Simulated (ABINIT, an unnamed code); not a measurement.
Na2H6Pt (Fm-3m), treated twice.

The structure is cubic, space group Fm-3m (No. 225). Conventional cell: a = 7.259 Å, b = 7.259 Å, c = 7.259 Å, α = 90.00°, β = 90.00°, γ = 90.00°. Nearest to Na lie 12 H at 2.57 Å. H has 1 Pt at 1.64 Å and 4 H at 2.32 Å and 4 Na at 2.57 Å nearest. Nearest to Pt lie 6 H at 1.64 Å. Farther neighbours are not listed.

```xyz
9
Lattice="0.0000 3.6293 3.6293 3.6293 0.0000 3.6293 3.6293 3.6293 0.0000" Properties=species:S:1:pos:R:3 pbc="T T T"
Na    5.4440    5.4440    5.4440
Na    1.8147    1.8147    1.8147
H     3.6293    3.6293    5.6216
H     3.6293    1.6371    3.6293
H     1.6371    3.6293    3.6293
H     3.6293    3.6293    1.6371
H     3.6293    5.6216    3.6293
H     5.6216    3.6293    3.6293
Pt    0.0000    0.0000    0.0000
```

The cell and positions are those that the Materials Project relaxed with its own functionals (PBE, PBE+U or r2SCAN), kept fixed. Spin-orbit coupling is left out unless a run names it.

The first (ABINIT, G0W0 on LDA, norm-conserving files, 2×2×2 mesh, 84 bands, screening to 114.3 eV, Godby-Needs plasmon pole) moved the gap on the mesh from 3.34 eV to 5.55 eV.

**Question.** What gap does the second give (ABINIT, one-shot COHSEX on LDA, norm-conserving files, 2×2×2 mesh, 84 bands, screening to 114.3 eV, static)?

6.32 eV, that is +0.77 eV from the first. The static limit lacks the factor Z and usually overshoots.

A denser mesh or path gives a starting gap of 3.28 eV: the GW mesh misses a band edge, so its gaps are not the fundamental one.

The 2×2×2 mesh is coarse for this cell, which bears on the long-range parts of exchange and screening.

Measured cost of this study's runs, whether or not they are used above (ABINIT, LDA, Na2H6Pt, 9 atoms, cutoff 38 Ha), all on 1 thread of Arm Neoverse V2, shared host:

| run | k-mesh | bands | screening cutoff | frequencies | wall time |
| --- | --- | --- | --- | --- | --- |
| SCF | 6×6×6 | – | – | – | 2.2 min |
| states at fixed density | 2×2×2 | 192 | – | – | 2.8 min |
| screening | 2×2×2 | 84 | 4.2 Ha | plasmon pole | 31 s |
| G0W0 self-energy | 2×2×2 | 84 | 4.2 Ha | plasmon pole | 19 s |
| one-shot COHSEX self-energy | 2×2×2 | 84 | 4.2 Ha | – | 5.6 s |

Each time is that of one step. Some steps read the files of earlier runs, which need not all be listed here.

[Paths, hosts, dates, memory and timing lines, banners, echoed tables and standing remarks are left out of the program output.]

[Logs are printed without paths, hosts, clocks, repeated set-up lines and the standing remarks that a program may print on its own settings, such as how far it seeks lower states.]

[Runs of the session that timed out or met a known fault of the program may be left out.]

[Hosts, paths, dates, database ids (printed as entryN), source tags and the programs' standing remarks are cut or masked in the printed files.]

[G0W0 gaps are taken among the corrected bands and points alone; a level outside them can change the order at an edge.]

[Where the unnamed code stands beside ABINIT at settings called matched, ABINIT's density can come from a denser mesh and the files from another edition; pairs whose starting gaps differed by over 0.03 eV were left out, so agreement reads better than it is.]
